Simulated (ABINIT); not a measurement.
# Quasiparticle gap of AlP (P6_3mc) in ABINIT

Aim: the G0W0 gap of AlP (P6_3mc) on LDA, step by step.

Method: LDA and many-body steps on it, plane waves, in ABINIT 10.8.3.

## 1. Set-up

Symmetry: P6_3mc, No. 186, hexagonal system. The conventional cell has a = 3.863 Å, b = 3.863 Å, c = 6.341 Å, α = 90.00°, β = 90.00°, γ = 120.00°. Al has 4 P at 2.37 to 2.38 Å nearest. Nearest to P lie 4 Al at 2.37 to 2.38 Å. Farther neighbours are not listed.

The cell and positions are those that the Materials Project relaxed with its own functionals (PBE, PBE+U or r2SCAN), kept fixed. This is not the form that AlP usually takes at ambient conditions.

## 2. Ground state

This step: ABINIT 10.8.3; DFT, LDA, plane waves, norm-conserving pseudopotentials.

The ground-state density comes first.

The input, run.abi:

```
acell 3*1.0 Angstrom
rprim 
  3.863482788917 0.000000000021 0.000000000000
  -1.931741394477 3.345874242275 0.000000000000
  0.000000000000 0.000000000000 6.341443150000
ntypat 2
znucl 13 15
natom 4
typat 1 1 2 2
xred 
  0.333333333333 0.666666666667 0.000069000000
  0.666666666667 0.333333333333 0.500069000000
  0.333333333333 0.666666666667 0.374931000000
  0.666666666667 0.333333333333 0.874931000000
pp_dirpath "pseudos"
pseudos "Al.upf, P.upf"
ecut 18
ngkpt 6 6 4
nshiftk 1
shiftk 0 0 0
kptopt 1
chksymbreak 0
nband 14
occopt 1
tolvrs 1e-10
nstep 60
prtwf 0
optforces 0
optstress 0
indata_prefix "in"
outdata_prefix "out"
tmpdata_prefix "tmp"
```

Launch:

```bash
OMP_NUM_THREADS=1 mpirun -n 4 abinit run.abi > log
```

Numbers of over 12 decimals in the logs are rounded to 6 here.

Output:

```text
.Version 10.8.3 of ABINIT. v10.8.2 released Aug 2026.

 Symmetries : space group P6_3 m c (#186); Bravais hP (primitive hexag.)
================================================================================
 Values of the parameters that define the memory need of the present run
     intxc =       0    ionmov =       0      iscf =       7    lmnmax =       6
     lnmax =       6     mgfft =      48  mpssoang =       3    mqgrid =    3001
     natom =       4  nloc_mem =       1    nspden =       1   nspinor =       1
    nsppol =       1      nsym =      12    n1xccc =    2501    ntypat =       2
    occopt =       1   xclevel =       1
-    mband =          14        mffmem =           1         mkmem =           6
       mpw =        2040          nfft =       43200          nkpt =          21
================================================================================
  Rough estimation (10% accuracy) of disk space for files :
================================================================================

--------------------------------------------------------------------------------
------------- Echo of variables that govern the present computation ------------
--------------------------------------------------------------------------------
 -outvars: echo values of preprocessed input variables --------
            acell      1.8897261259E+00  1.8897261259E+00  1.8897261259E+00 Bohr

      chksymbreak           0
             ecut      1.80000000E+01 Hartree
-          fftalg         312

              ixc       -1012
              kpt      0.00000000E+00  0.00000000E+00  0.00000000E+00
                       1.66666667E-01  0.00000000E+00  0.00000000E+00
                       3.33333333E-01  0.00000000E+00  0.00000000E+00
                       5.00000000E-01  0.00000000E+00  0.00000000E+00
                       1.66666667E-01  1.66666667E-01  0.00000000E+00
                       3.33333333E-01  1.66666667E-01  0.00000000E+00
                       3.33333333E-01  3.33333333E-01  0.00000000E+00
                       0.00000000E+00  0.00000000E+00  2.50000000E-01
                       1.66666667E-01  0.00000000E+00  2.50000000E-01
   [... 10 further rows ...]
                       3.33333333E-01  1.66666667E-01  5.00000000E-01
                       3.33333333E-01  3.33333333E-01  5.00000000E-01
         kptrlatt        6    0    0      0    6    0      0    0    4
          kptrlen      4.38055462E+01
P           mkmem           6
            natom           4
            nband          14
            ngfft          30      30      48
             nkpt          21
            nstep          60
             nsym          12
           ntypat           2
              occ      2.000000  2.000000  2.000000  2.000000  2.000000  2.000000
                       2.000000  2.000000  0.000000  0.000000  0.000000  0.000000
                       0.000000  0.000000
        optforces           0
        optstress           0
            prtwf           0
            rprim      3.8634827889E+00  2.1000000000E-11  0.0000000000E+00
[...]
spgroup         186

           tolvrs      1.00000000E-10

             xred      3.3333333333E-01  6.6666666667E-01  6.9000000000E-05
[...]
znucl       13.00000   15.00000

================================================================================

 chkinp: Checking input parameters for consistency.

================================================================================
== DATASET  1 ==================================================================
-   mpi_nproc: 4, omp_nthreads: 1 (-1 if OMP is not activated)

--- !DatasetInfo
iteration_state: {dtset: 1, }
dimensions: {natom: 4, nkpt: 21, mband: 14, nsppol: 1, nspinor: 1, nspden: 1, mpw: 2040, }
cutoff_energies: {ecut:  18.0, pawecutdg:  -1.0, }
electrons: {nelect:   1.60000000E+01, charge:   0.00000000E+00, occopt:   1.00000000E+00, tsmear:   1.00000000E-02, }

 Real(R)+Recip(G) space primitive vectors, cartesian coordinates (Bohr,Bohr^-1):
 R(1)=  7.3009244  0.0000000  0.0000000  G(1)=  0.1369690  0.0790791  0.0000000
 R(2)= -3.6504622  6.3227860  0.0000000  G(2)=  0.0000000  0.1581581  0.0000000
 R(3)=  0.0000000  0.0000000 11.9835908  G(3)=  0.0000000  0.0000000  0.0834474
 Unit cell volume ucvol=  5.5318870E+02 bohr^3
 Angles (23,13,12)=  9.00000000E+01  9.00000000E+01  1.20000000E+02 degrees

 getcut: wavevector=  0.0000  0.0000  0.0000  ngfft=  30  30  48
         ecut(hartree)=     18.000   => boxcut(ratio)=   2.09726

--- Pseudopotential description ------------------------------------------------
- Al Generated using ONCVPSP code by D. R. Hamann
- 13.00000   3.00000  180309                  znucl, zion, pspdat
12 -1012 2 -1 1854                            pspcod,pspxc,lmax,lloc,mmax
     nproj     2     2     2
  pspatm : epsatm=    0.57439143
         --- l  ekb(1:nproj) -->
[...]
pspatm: atomic psp has been read  and splines computed

- P Generated using ONCVPSP code by D. R. Hamann
- 15.00000   5.00000  180309                  znucl, zion, pspdat
12 -1012 2 -1 1298                            pspcod,pspxc,lmax,lloc,mmax
     nproj     2     2     2
  pspatm : epsatm=    7.03163270
         --- l  ekb(1:nproj) -->
[...]
pspatm: atomic psp has been read  and splines computed

   2.43392772E+02                                ecore*ucvol(ha*bohr**3)
--------------------------------------------------------------------------------

_setup2: Arith. and geom. avg. npw (full set) are    2017.549    2017.524

================================================================================

--- !BeginCycle
iteration_state: {dtset: 1, }
solver: {iscf: 7, nstep: 60, nline: 4, wfoptalg: 0, }
tolerances: {tolvrs: 1.00E-10, }

     iter   Etot(hartree)      deltaE(h)  residm     vres2
 ETOT  1  -18.689663703246    -1.869E+01 3.163E-02 6.203E+01
 ETOT  2  -18.721524742044    -3.186E-02 3.513E-03 3.530E+00
 ETOT  3  -18.723003949257    -1.479E-03 1.949E-03 7.741E-02
 ETOT  4  -18.723018159561    -1.421E-05 1.001E-03 2.440E-03
 ETOT  5  -18.723018478810    -3.192E-07 3.430E-04 1.858E-05
 ETOT  6  -18.723018482142    -3.331E-09 2.347E-04 7.434E-07
 ETOT  7  -18.723018482305    -1.636E-10 1.176E-04 2.797E-08
 ETOT  8  -18.723018482310    -5.166E-12 7.467E-05 2.877E-10
 ETOT  9  -18.723018482310    -1.101E-13 5.698E-05 5.406E-12

 At SCF step    9       vres2   =  5.41E-12 < tolvrs=  1.00E-10 =>converged.

--- !ResultsGS
iteration_state: {dtset: 1, }
comment   : Summary of ground state results
lattice_vectors:
- [  7.3009244,   0.0000000,   0.0000000, ]
- [ -3.6504622,   6.3227860,   0.0000000, ]
- [  0.0000000,   0.0000000,  11.9835908, ]
lattice_lengths: [   7.30092,    7.30092,   11.98359, ]
lattice_angles: [ 90.000,  90.000, 120.000, ] # degrees, (23, 13, 12)
lattice_volume:   5.5318870E+02
convergence: {deltae: -1.101E-13, res2:  5.406E-12, residm:  5.698E-05, diffor:  0.000E+00, }
etotal    :  -1.87230185E+01
entropy   :   0.00000000E+00
fermie    :   1.51598032E-01
cartesian_stress_tensor: null
pressure_GPa: null
xred      :
- [  3.3333E-01,   6.6667E-01,   6.9000E-05, Al]
- [  6.6667E-01,   3.3333E-01,   5.0007E-01, Al]
- [  3.3333E-01,   6.6667E-01,   3.7493E-01,  P]
- [  6.6667E-01,   3.3333E-01,   8.7493E-01,  P]
cartesian_forces: null
force_length_stats: {min: null, max: null, mean: null, }

 Integrated electronic density in atomic spheres:
 ------------------------------------------------
 Atom  Sphere_radius  Integrated_density
[...]
4        2.00000          2.86935543
================================================================================

 ----iterations are completed or convergence reached----

 Mean square residual over all n,k,spin=   56.690E-08; max=  56.981E-06
 reduced coordinates (array xred) for    4 atoms
       0.333333333333      0.666666666667      0.000069000000
       0.666666666667      0.333333333333      0.500069000000
       0.333333333333      0.666666666667      0.374931000000
       0.666666666667      0.333333333333      0.874931000000
 rms dE/dt=  0.0000E+00; max dE/dt=  0.0000E+00; dE/dt below (all hartree)
    1       0.000000000000      0.000000000000      0.000000000000
    2       0.000000000000      0.000000000000      0.000000000000
    3       0.000000000000      0.000000000000      0.000000000000
    4       0.000000000000      0.000000000000      0.000000000000

 cartesian coordinates (angstrom) at end:
    1     -1.233e-11     2.230583     0.00043756
    2      1.931741     1.115291     3.171159
    3     -1.233e-11     2.230583     2.377604
    4      1.931741     1.115291     5.548325
 length scales=  1.889726125908  1.889726125908  1.889726125908 bohr
              =  1.000000000000  1.000000000000  1.000000000000 angstroms
 prteigrs : about to open file out_EIG
 Fermi (or HOMO) energy (hartree) =   0.15160   Average Vxc (hartree)=  -0.33886
 Eigenvalues (hartree) for nkpt=  21  k points:
 kpt#   1, nband= 14, wtk=  0.00694, kpt=  0.0000  0.0000  0.0000 (reduced coord)
  -0.27416   -0.21250   -0.05647    0.11733    0.11733    0.14737    0.15160    0.15160
   0.23453    0.26361    0.30418    0.30418    0.32185    0.36178
 prteigrs : prtvol=0 or 1, do not print more k-points.

--- !EnergyTerms
iteration_state     : {dtset: 1, }
comment             : Components of total free energy in Hartree
kinetic             :  6.78105737473983E+00
hartree             :  1.86523138594628E+00
xc                  : -6.33473146080026E+00
Ewald energy        : -1.73758656400517E+01
psp_core            :  4.39981459546920E-01
local_psp           : -7.09670090191734E+00
non_local_psp       :  2.99800930022581E+00
total_energy        : -1.87230184823104E+01
total_energy_eV     : -5.09479287612790E+02
band_energy         : -2.48497237172185E-01

== END DATASET(S) ==============================================================
================================================================================

 -outvars: echo values of variables after computation  --------
           etotal     -1.8723018482E+01
            nband          14
             nkpt          21
          spgroup         186
 [... the other variables as echoed above ...]

 Calculation completed.
```

Run time: 11 s. Hardware: 4 MPI ranks of Intel Xeon Platinum 8259CL at 2.50GHz (Skylake/Cascade Lake), shared host; peak memory 0.33 GiB.

Numbers from this step:

| Item | Value |
| --- | --- |
| total energy | -509.4793 eV |
| gap | 1.808 eV |
| k of the valence top | 0, 0, 0 |
| k of the conduction bottom | 0.5, 0, 0 |
| least direct gap | 2.257 eV |

The gap is indirect, with the least direct gap 0.45 eV higher.

[end of part 1 of 3]

[Paths, hosts, dates, memory and timing lines, banners, echoed tables and standing remarks are left out of the program output.]

[Logs are printed without paths, hosts, clocks, repeated set-up lines and the standing remarks that a program may print on its own settings, such as how far it seeks lower states.]

[Runs of the session that timed out or met a known fault of the program may be left out.]

[Hosts, paths, dates, database ids (printed as entryN), source tags and the programs' standing remarks are cut or masked in the printed files.]

[G0W0 gaps are taken among the corrected bands and points alone; a level outside them can change the order at an edge.]

[Where the unnamed code stands beside ABINIT at settings called matched, ABINIT's density can come from a denser mesh and the files from another edition; pairs whose starting gaps differed by over 0.03 eV were left out, so agreement reads better than it is.]
